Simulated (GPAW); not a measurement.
# Ag3SI (R32): the S K absorption edge, part 2 of 3

Aim: the near-edge shape at the S K edge of Ag3SI (R32), and what the core hole does to it.

GPAW 26.7.0; X-ray absorption from dipole matrix elements to empty bands, plane-wave PAW LDA.

So far. Step 2 (Ground state of the crystal): The mesh shows a gap of only 0.12 eV, so the system is treated as a metal and the core electron is put at the Fermi level (neutral cell). Step 3 (Spectrum without a core hole, S atom 5): Main maxima below 24 eV (height): 4.2 eV (2.27), 7.4 eV (1.18), 11.9 eV (1.14) and 19.6 eV (0.80). A K edge sees empty p states on the absorber.

**5. Spectrum with XCH, S atom 5**

The holes are 7.0 Å apart. In GPAW the data set carries the hole's charge, so charge=0 means a charged cell and charge=-1 a neutral one. The excited electron is kept in the cell, where it fills the lowest empty states and screens the hole. After the field has converged, empty bands are computed with the density fixed and the dipole matrix elements are summed.

The input, xas.py:

```python
import numpy as np
from ase import Atoms
from ase.parallel import parprint, paropen
from gpaw import GPAW, PW, FermiDirac, Mixer, MixerDif, setup_paths
from gpaw.test import gen
setup_paths.insert(0, '.')
gen('S', name='fch1s', xcname='LDA', corehole=(1, 0, 1), write_xml=True)
from gpaw.mpi import world
world.barrier()

atoms = Atoms('I2Ag6S2',
    cell=[[0, -4.11744044, -5.66995185],
     [3.56580802, -2.05872022, 5.66995185],
     [-3.56580802, -2.05872022, 5.66995185]],
    scaled_positions=[[0.75, 0.25, 0.25],
     [0.25, 0.75, 0.75],
     [0.328034, 0.828034, 0.25],
     [0.828034, 0.328034, 0.75],
     [0.75, 0.671966, 0.828034],
     [0.25, 0.171966, 0.328034],
     [0.171966, 0.25, 0.671966],
     [0.671966, 0.75, 0.171966],
     [0, 0, 0],
     [0.5, 0.5, 0.5]],
    pbc=True)
atoms.calc = calc = GPAW(legacy_gpaw=True, mode=PW(430, force_complex_dtype=True), xc='LDA', setups={8: 'fch1s'},
    kpts={'size': (3, 3, 3), 'gamma': True}, occupations=FermiDirac(0.1),
    charge=-1, mixer=Mixer(0.1, 5, 50), maxiter=150,
    convergence={'density': 0.0001, 'eigenstates': 1e-6}, txt='scf.txt')
energy = atoms.get_potential_energy() + calc.get_reference_energy()
ef = calc.get_fermi_level()
out = dict(energy=energy, fermi=ef, forces=atoms.get_forces().tolist())
parprint(f'all-electron energy {energy:.4f} eV, Fermi level {ef:.4f} eV')
ev = np.array([[calc.get_eigenvalues(k, s) for k in range(len(calc.get_ibz_k_points()))] for s in range(calc.get_number_of_spins())])
out['homo'], out['lumo'], out['counts'] = ev[ev < ef].max(), ev[ev > ef].min(), sorted(set((ev < ef).sum((0, 2)).tolist()))
out['filled'] = (ev[:, 0] < ef).sum(1).tolist()

from ase.units import Ha
from gpaw.xas import dipole_matrix_elements
nb = int(calc.get_number_of_electrons() / 2) + 151
top, nb = nb, nb + 8 + nb // 12
nscf = calc.fixed_density(kpts={'size': (4, 4, 4), 'gamma': True}, nbands=nb,
    convergence={'bands': top, 'eigenstates': 5e-3}, maxiter=60, txt='nscf.txt')
cell = atoms.cell.array
ops = [cell.T @ U.T @ np.linalg.inv(cell.T) for U in nscf.wfs.kd.symmetry.op_scc]
E = np.arange(-6, 34, 0.1)
fwhm = np.interp(E, [4, 25], [0.9, 3.5])
Y, X, zero, highest = 0, 0, 1e9, 1e9
for spin in range(nscf.get_number_of_spins()):
    wfs = nscf.wfs
    mine = wfs.bd.get_slice()  # this rank's bands
    A = dipole_matrix_elements(wfs.setups[8])
    eps = np.zeros((wfs.kd.nibzkpts, nb))
    d = np.zeros((3, A.shape[1], wfs.kd.nibzkpts, nb), complex)
    for kpt in wfs.kpt_u:
        if kpt.s == spin and 8 in kpt.P_ani:
            eps[kpt.k, mine] = kpt.eps_n * Ha
            d[:, :, kpt.k, mine] = (kpt.weight * wfs.nspins / 2) ** 0.5 * np.inner(A, kpt.P_ani[8])
    world.sum(eps)
    world.sum(d)
    T = np.einsum('amkn,bmkn->abkn', d, d.conj()).real
    T = sum(np.einsum('ai,ijkn,bj->abkn', R, T, R) for R in ops) / len(ops)
    empty = eps > ef
    zero, highest = min(zero, eps[empty].min()), min(highest, eps[:, top - 1].min())
    lines = [(eps, T, empty)] if spin == 0 else lines + [(eps, T, empty)]
for eps, T, empty in lines:
    f = np.einsum('aakn->akn', T).reshape(3, -1)
    x = eps.ravel() - zero
    w = np.interp(x, E, fwhm) / 2.35482
    g = np.exp(-0.5 * ((E[:, None] - x) / w) ** 2) / (w * (2 * np.pi) ** 0.5)
    Y = Y + (f * empty.ravel()) @ g.T
    X = X + (f * ~empty.ravel()) @ g.T
out.update(E=E.round(2).tolist(), xas=Y.tolist(), xes=X.tolist(), zero=zero, valid=highest - zero, nk=len(eps), nb=nb)
for i in range(0, len(E), 10):
    parprint(f'{E[i]:7.2f}', *(f'{v:10.3e}' for v in Y[:, i]))
import json
with paropen('out.json', 'w') as f:
    json.dump(out, f)
```

The run is started by

```
$ OMP_NUM_THREADS=1 mpirun -n 4 gpaw python xas.py
```

Numbers of over 12 decimals in the logs are rounded to 6 here.

The program printed:

```text
Input parameters:
  charge: -1
  convergence: {density: 0.0001,
                eigenstates: 1e-06}
  kpts: {gamma: True,
         size: (3, 3, 3)}
  maxiter: 150
  mixer: {backend: pulay,
          beta: 0.1,
          method: separate,
          nmaxold: 5,
          weight: 50}
  mode: {ecut: 430.0,
         force_complex_dtype: True,
         name: pw}
  occupations: {fixmagmom: False,
                name: fermi-dirac,
                width: 0.1}
  setups: {8: fch1s}

Initialize ...

[... PAW data sets ...]

Reference energy: -1272718.301999  # eV

Spin-paired calculation

[... convergence settings ...]
Symmetries present (total): 6
  [... symmetry matrices ...]

27 k-points: 3 x 3 x 3 Monkhorst-Pack grid
6 k-points in the irreducible part of the Brillouin zone
       k-points in crystal coordinates                weights
   0:     0.00000000    0.00000000    0.00000000          1/27
   1:     0.33333333   -0.33333333   -0.33333333          2/27
   2:     0.33333333    0.00000000   -0.33333333          6/27
   3:     0.33333333    0.00000000    0.00000000          6/27
   4:     0.33333333    0.33333333    0.00000000          6/27
   5:     0.33333333    0.33333333    0.33333333          6/27

Wave functions: Plane wave expansion
  Cutoff energy: 430.000 eV
  Number of coefficients (min, max): 5011, 5076
  Pulay-stress correction: 0.000000 eV/Ang^3 (de/decut=0.000000)
  Using FFTW library
  Wavefunction extrapolation:
    Improved wavefunction reuse through dual PAW basis

Occupation numbers: Fermi-Dirac:
  width: 0.1000  # eV

Eigensolver
   Davidson(niter=2)

Densities:
  Coarse grid: 35*35*35 grid
  Fine grid: 70*70*70 grid
  Total Charge: 0.000000

Density mixing:
  Method: separate
  Backend: pulay
  Linear mixing parameter: 0.1
  old densities: 5
  Width of damping distribution: 1.1
  Damping of long wavelength oscillations: 50

[... Hamiltonian set-up ...]
Number of atoms: 10
Number of atomic orbitals: 88
Number of bands in calculation: 82
Number of valence electrons: 129
Bands to converge: occupied

... initialized

Initializing position-dependent things.

Density initialized from atomic densities
Creating initial wave functions:
  82 bands from LCAO basis set

            I

         Ag       Ag

          AgS
            Ag S
                 Ag
        Ag

            I

Atomic positions and initial magnetic moments

Positions:
   0 I      0.000000   -4.117440   -1.417488    ( 0.0000,  0.0000,  0.0000)
   1 I     -0.000000   -4.117440    7.087440    ( 0.0000,  0.0000,  0.0000)
   2 Ag     2.061158   -3.570031    4.252464    ( 0.0000,  0.0000,  0.0000)
   3 Ag    -1.504650   -5.628751    1.417488    ( 0.0000,  0.0000,  0.0000)
   4 Ag    -0.556509   -6.176161    4.252464    ( 0.0000,  0.0000,  0.0000)
   5 Ag    -0.556509   -2.058720    1.417488    ( 0.0000,  0.0000,  0.0000)
   6 Ag    -1.504650   -2.606130    4.252464    ( 0.0000,  0.0000,  0.0000)
   7 Ag     2.061158   -4.664850    1.417488    ( 0.0000,  0.0000,  0.0000)
   8 S      0.000000    0.000000    0.000000    ( 0.0000,  0.0000,  0.0000)
   9 S      0.000000   -4.117440    2.834976    ( 0.0000,  0.0000,  0.0000)

Unit cell:
           periodic     x           y           z      points  spacing
  1. axis:    yes    0.000000   -4.117440   -5.669952    35     0.1659
  2. axis:    yes    3.565808   -2.058720    5.669952    35     0.1659
  3. axis:    yes   -3.565808   -2.058720    5.669952    35     0.1659

  Lengths:   7.007258   7.007258   7.007258
  Angles:   61.177645 118.822355 118.822355

Effective grid spacing dv^(1/3) = 0.1799

iter:   1   -52.003102
iter:   2   -49.383134   -1.56  -1.39
iter:   3   -46.806851   -1.40  -1.51
iter:   4   -46.855849   -3.03  -1.82
iter:   5   -46.694510   -2.82  -1.86
iter:   6   -46.684816   -3.07  -2.36
iter:   7   -46.674535c  -3.99  -2.63
iter:   8   -46.674503c  -5.10  -3.16
iter:   9   -46.674385c  -5.31  -3.26
iter:  10   -46.674365c  -6.18c -3.73
iter:  11   -46.674331c  -6.48c -3.83
iter:  12   -46.674333c  -7.38c -4.26c

Converged after 12 iterations.

Dipole moment: (-0.000000, -0.000000, -0.000000) |e|*Ang

Energy contributions relative to reference atoms: (reference = -1272718.301999)

Kinetic:        +29.155889
Potential:      -36.503542
External:        +0.000000
XC:             -39.542462
Entropy (-ST):   -0.117941
Local:           +0.274753
SIC:             +0.000000
--------------------------
Free energy:    -46.733303
Extrapolated:   -46.674333

Showing only first 2 kpts
 Kpt  Band  Eigenvalues  Occupancy
  0    62      3.36666    2.00000
  0    63      3.36666    2.00000
  0    64      3.93789    2.00000
  0    65      6.13297    0.02691

  1    62      3.72772    2.00000
  1    63      3.83446    2.00000
  1    64      5.49312    1.78253
[...]
Fermi level: 5.70349

No gap
No difference between direct/indirect transitions

Forces in eV/Ang:
  0 I    -0.00000   -0.00000   -0.00266
  1 I     0.00000    0.00000    0.00266
  2 Ag   -0.22499   -0.52388   -0.27268
  3 Ag    0.56619   -0.06709    0.27268
  4 Ag   -0.34120    0.45679   -0.27268
  5 Ag   -0.34120   -0.45679    0.27268
  6 Ag    0.56619    0.06709   -0.27268
  7 Ag   -0.22499    0.52388    0.27268
  8 S    -0.00000    0.00000    0.00000
  9 S    -0.00000   -0.00000    0.00000
Scalar-relativistic atomic LDA calculation for S (Sulfur, Z=16)
Core hole in 1s state (1s occupation: 1.0)
450 radial gridpoints.
|------------------------------------------------|
|------------------------------------------------|
[... the atom generator's iteration count ...]

Energy contributions:
-------------------------
Kinetic:     +307.027779
XC:           -20.036781
Potential:   -593.463960
-------------------------
Total:       -306.472962

state      eigenvalue         ekin         rmax
-----------------------------------------------
1s^1.0 :   -94.587655   125.271961        0.063
2s^2.0 :    -9.346963    20.537295        0.374
2p^6.0 :    -7.528664    20.376522        0.303
3s^2.0 :    -1.141348     3.532854        1.290
3p^4.0 :    -0.722112     2.839097        1.384
-----------------------------------------------
(units: Bohr and Hartree)

Generating PAW setup
Kinetic energy of the core from tauc = 289.375410
Cutoffs:
rc(s)=1.840
rc(p)=1.850
rc(d)=1.700
rc(vbar)=1.720
rc(comp)=1.430
rc(nct)=1.850

Kinetic energy of the core states: 288.605682
Charge: 1.0
Core electrons: 9.0
Valence electrons: 6.0
Pseudo-core charge: 0.024693
Shape function alpha=4.890
Pseudo-electron charge 6.344591
state    eigenvalue         norm
--------------------------------
3s(2) :    -1.141348     1.235204
*s    :    -0.141348
3p(4) :    -0.722112     0.962372
*p    :     0.277888
*d    :     0.000000
--------------------------------

Diagonalizing with gridspacing h=0.050

state   all-electron     PAW
-------------------------------
3s:      -1.141348    -1.142157
3p:      -0.722112    -0.722797
*d:                   -0.153507
*f:                   -0.016109
-------------------------------
all-electron energy -1272764.9763 eV, Fermi level 5.7035 eV
[...]
31.00  2.461e-06  2.461e-06  2.952e-06
  32.00  2.167e-06  2.167e-06  2.864e-06
  33.00  2.039e-06  2.039e-06  2.615e-06
```

It took 61 s on 4 MPI ranks of AMD EPYC 9R14 (Zen 4), shared host; peak memory 0.43 GiB; 4.1 min of CPU time.

The S K spectrum, S atom 5, excited-electron core hole (neutral cell) (energy from the lowest empty level; intensity scaled to a mean of 1 over the first 20 eV; polarised curves are means over the symmetry-equivalent atoms):

```csv
E (eV),isotropic,ε ⊥ c,ε ∥ c
-2.0,0.00,0.00,0.00
-1.0,0.00,0.00,0.00
0.0,0.29,0.31,0.24
1.0,1.75,1.98,1.30
2.0,2.16,2.28,1.94
3.0,1.99,1.92,2.14
4.0,1.19,1.15,1.27
5.0,0.58,0.52,0.70
6.0,0.83,0.74,1.00
7.0,1.03,1.15,0.79
8.0,0.91,0.97,0.80
9.0,0.79,0.80,0.78
10.0,0.81,0.82,0.78
11.0,1.07,1.09,1.03
12.0,1.04,0.99,1.15
13.0,0.77,0.72,0.88
14.0,0.64,0.60,0.71
15.0,0.61,0.58,0.67
16.0,0.66,0.64,0.69
17.0,0.76,0.77,0.74
18.0,0.84,0.87,0.78
19.0,0.87,0.90,0.83
20.0,0.86,0.86,0.86
21.0,0.82,0.80,0.85
22.0,0.80,0.78,0.85
23.0,0.83,0.80,0.89
24.0,0.86,0.83,0.91
25.0,0.87,0.88,0.86
26.0,0.91,0.96,0.81
27.0,0.99,1.07,0.81
28.0,1.05,1.15,0.85
29.0,1.08,1.15,0.93
30.0,1.04,1.05,1.03
31.0,0.97,0.91,1.10
32.0,0.89,0.80,1.06
```

Main maxima below 24 eV (height): 1.7 eV (2.25), 2.6 eV (2.23), 6.9 eV (1.03), 11.4 eV (1.11) and 19.1 eV (0.87). 

The total-energy difference is 2474.54 eV. One term is added: -16.82 eV, since the hole is spin-paired here and a spin-polarised one costs that much less in the free atom (computed apart). The photon energy is then 2457.72 eV. The functional leaves an error in such absolute values: in the free atom LDA prices this hole 9.1 eV below PBE (computed apart), and PBE is itself good to a few eV.

**6. Cell without a hole, the energy reference**

The cell and mesh change for the next run, so it gets a reference energy of its own.

The input, scf.py:

```python
import numpy as np
from ase import Atoms
from ase.parallel import parprint, paropen
from gpaw import GPAW, PW, FermiDirac, Mixer, MixerDif, setup_paths
from gpaw.test import gen
setup_paths.insert(0, '.')
gen('S', name='nch1s', xcname='LDA', corehole=(1, 0, 0), write_xml=True)
from gpaw.mpi import world
world.barrier()

atoms = Atoms('IAg3S',
    cell=[[3.56580802, 2.05872022, 2.83497592],
     [-3.56580802, 2.05872022, 2.83497592],
     [0, -4.11744044, 2.83497592]],
    scaled_positions=[[0.5, 0.5, 0.5],
     [0.5, 0.921966, 0.078034],
     [0.921966, 0.078034, 0.5],
     [0.078034, 0.5, 0.921966],
     [0, 0, 0]],
    pbc=True)
atoms.calc = calc = GPAW(legacy_gpaw=True, mode=PW(430, force_complex_dtype=True), xc='LDA', setups={4: 'nch1s'},
    kpts={'size': (4, 4, 4), 'gamma': True}, occupations=FermiDirac(0.1),
    charge=0, mixer=Mixer(0.1, 5, 50), maxiter=150,
    convergence={'density': 0.0001, 'eigenstates': 1e-6}, txt='scf.txt')
energy = atoms.get_potential_energy() + calc.get_reference_energy()
ef = calc.get_fermi_level()
out = dict(energy=energy, fermi=ef, forces=atoms.get_forces().tolist())
parprint(f'all-electron energy {energy:.4f} eV, Fermi level {ef:.4f} eV')
ev = np.array([[calc.get_eigenvalues(k, s) for k in range(len(calc.get_ibz_k_points()))] for s in range(calc.get_number_of_spins())])
out['homo'], out['lumo'], out['counts'] = ev[ev < ef].max(), ev[ev > ef].min(), sorted(set((ev < ef).sum((0, 2)).tolist()))
out['filled'] = (ev[:, 0] < ef).sum(1).tolist()
import json
with paropen('out.json', 'w') as f:
    json.dump(out, f)
```

The run is started by

```
$ OMP_NUM_THREADS=1 mpirun -n 4 gpaw python scf.py
```

The program printed:

```text
Input parameters:
  convergence: {density: 0.0001,
                eigenstates: 1e-06}
  kpts: {gamma: True,
         size: (4, 4, 4)}
  maxiter: 150
  mixer: {backend: pulay,
          beta: 0.1,
          method: separate,
          nmaxold: 5,
          weight: 50}
  mode: {ecut: 430.0,
         force_complex_dtype: True,
         name: pw}
  occupations: {fixmagmom: False,
                name: fermi-dirac,
[...]
3s(2) :    -0.634959     1.191395
*s    :     0.365041
3p(4) :    -0.261139     0.997058
*p    :     0.738861
*d    :     0.000000
--------------------------------

Diagonalizing with gridspacing h=0.050

state   all-electron     PAW
-------------------------------
3s:      -0.634959    -0.635587
3p:      -0.261139    -0.261554
*d:                    0.043150
*f:                    0.074695
-------------------------------
all-electron energy -637619.7598 eV, Fermi level 4.3792 eV
[key lines of the parts left out:]
Converged after 11 iterations.
Dipole moment: (-0.000000, 0.000000, 0.000000) |e|*Ang
Free energy:    -18.099428
Fermi level: 4.37924
```

Elapsed: 6.5 s, on 4 MPI ranks; peak memory 0.2 GiB.

Reference energy: -637619.760 eV with the cores included.

**7. Spectrum with XCH, S atom 5**

A smaller cell brings the holes closer; here they are 5.0 Å apart.

Changed against the first core-hole run: supercell atoms from 10 to 5; the field's mesh follows (3×3×3 to 4×4×4).

xas.py, as its differences from that of step 5:

```diff
@@ -10,19 +10,14 @@
 
-atoms = Atoms('I2Ag6S2',
-    cell=[[0, -4.11744044, -5.66995185],
-     [3.56580802, -2.05872022, 5.66995185],
-     [-3.56580802, -2.05872022, 5.66995185]],
-    scaled_positions=[[0.75, 0.25, 0.25],
-     [0.25, 0.75, 0.75],
-     [0.328034, 0.828034, 0.25],
-     [0.828034, 0.328034, 0.75],
-     [0.75, 0.671966, 0.828034],
-     [0.25, 0.171966, 0.328034],
-     [0.171966, 0.25, 0.671966],
-     [0.671966, 0.75, 0.171966],
-     [0, 0, 0],
-     [0.5, 0.5, 0.5]],
+atoms = Atoms('IAg3S',
+    cell=[[3.56580802, 2.05872022, 2.83497592],
+     [-3.56580802, 2.05872022, 2.83497592],
+     [0, -4.11744044, 2.83497592]],
+    scaled_positions=[[0.5, 0.5, 0.5],
+     [0.5, 0.921966, 0.078034],
+     [0.921966, 0.078034, 0.5],
+     [0.078034, 0.5, 0.921966],
+     [0, 0, 0]],
     pbc=True)
-atoms.calc = calc = GPAW(legacy_gpaw=True, mode=PW(430, force_complex_dtype=True), xc='LDA', setups={8: 'fch1s'},
-    kpts={'size': (3, 3, 3), 'gamma': True}, occupations=FermiDirac(0.1),
+atoms.calc = calc = GPAW(legacy_gpaw=True, mode=PW(430, force_complex_dtype=True), xc='LDA', setups={4: 'fch1s'},
+    kpts={'size': (4, 4, 4), 'gamma': True}, occupations=FermiDirac(0.1),
     charge=-1, mixer=Mixer(0.1, 5, 50), maxiter=150,
@@ -39,5 +34,5 @@
 from gpaw.xas import dipole_matrix_elements
-nb = int(calc.get_number_of_electrons() / 2) + 151
+nb = int(calc.get_number_of_electrons() / 2) + 77
 top, nb = nb, nb + 8 + nb // 12
-nscf = calc.fixed_density(kpts={'size': (4, 4, 4), 'gamma': True}, nbands=nb,
+nscf = calc.fixed_density(kpts={'size': (5, 5, 5), 'gamma': True}, nbands=nb,
     convergence={'bands': top, 'eigenstates': 5e-3}, maxiter=60, txt='nscf.txt')
@@ -51,3 +46,3 @@
     mine = wfs.bd.get_slice()  # this rank's bands
-    A = dipole_matrix_elements(wfs.setups[8])
+    A = dipole_matrix_elements(wfs.setups[4])
     eps = np.zeros((wfs.kd.nibzkpts, nb))
@@ -55,5 +50,5 @@
     for kpt in wfs.kpt_u:
-        if kpt.s == spin and 8 in kpt.P_ani:
+        if kpt.s == spin and 4 in kpt.P_ani:
             eps[kpt.k, mine] = kpt.eps_n * Ha
-            d[:, :, kpt.k, mine] = (kpt.weight * wfs.nspins / 2) ** 0.5 * np.inner(A, kpt.P_ani[8])
+            d[:, :, kpt.k, mine] = (kpt.weight * wfs.nspins / 2) ** 0.5 * np.inner(A, kpt.P_ani[4])
     world.sum(eps)
```

The run is started by

```
$ OMP_NUM_THREADS=1 mpirun -n 4 gpaw python xas.py
```

The program printed:

```text
Input parameters:
  charge: -1
  convergence: {density: 0.0001,
                eigenstates: 1e-06}
  kpts: {gamma: True,
         size: (4, 4, 4)}
  maxiter: 150
  mixer: {backend: pulay,
          beta: 0.1,
          method: separate,
          nmaxold: 5,
          weight: 50}
  mode: {ecut: 430.0,
         force_complex_dtype: True,
         name: pw}
  occupations: {fixmagmom: False,
[...]
*p    :     0.277888
*d    :     0.000000
--------------------------------

Diagonalizing with gridspacing h=0.050

state   all-electron     PAW
-------------------------------
3s:      -1.141348    -1.142157
3p:      -0.722112    -0.722797
*d:                   -0.153507
*f:                   -0.016109
-------------------------------
all-electron energy -635145.2902 eV, Fermi level 5.9301 eV
[...]
32.00  2.081e-06  2.081e-06  2.798e-06
  33.00  2.005e-06  2.005e-06  2.563e-06
[key lines of the parts left out:]
Converged after 14 iterations.
Dipole moment: (-0.000000, 0.000000, 0.000000) |e|*Ang
Free energy:    -28.680880
Fermi level: 5.93014
```

Wall time 16 s (4 MPI ranks); peak memory 0.26 GiB.

```csv
E (eV),first run,this run
-2.0,0.00,0.00
-1.0,0.00,0.01
0.0,0.29,0.74
1.0,1.75,2.23
2.0,2.16,1.93
3.0,1.99,1.26
4.0,1.19,0.88
5.0,0.58,0.87
6.0,0.83,1.06
7.0,1.03,0.98
8.0,0.91,0.87
9.0,0.79,0.79
10.0,0.81,1.02
11.0,1.07,1.15
12.0,1.04,0.84
13.0,0.77,0.64
14.0,0.64,0.64
15.0,0.61,0.62
16.0,0.66,0.69
17.0,0.76,0.83
18.0,0.84,0.91
19.0,0.87,0.88
20.0,0.86,0.80
21.0,0.82,0.77
22.0,0.80,0.80
23.0,0.83,0.85
24.0,0.86,0.88
25.0,0.87,0.88
26.0,0.91,0.92
27.0,0.99,1.01
28.0,1.05,1.07
29.0,1.08,1.07
30.0,1.04,1.02
31.0,0.97,0.94
32.0,0.89,0.86
```

Against the first run the r.m.s. difference is 21 %. A shift of -0.4 eV leaves 12 %. The highest intensity below 16 eV goes from 1.7 eV (2.25) to 1.3 eV (2.39).

The photon energy of the zero moves by -0.07 eV.

(Continued in part 3 of 3.)

[Banner, clock and machine lines of the logs are left out without a mark of their own.]

[Logs are printed without paths, hosts, clocks, repeated set-up lines and the standing remarks that a program may print on its own settings, such as how far it seeks lower states.]

[Hosts, paths, dates, database ids (printed as entryN), source tags and the programs' standing remarks are cut or masked in the printed files.]

[Lists of maxima count a maximum above −3 eV only where it reaches 4 % of the highest in the window and stands out from its surroundings by 2 % of it (1.5 % where it reaches 55 %); shoulders and weaker maxima are passed over, and of the rest the first, up to two pre-edge ones and the few strongest are named.]
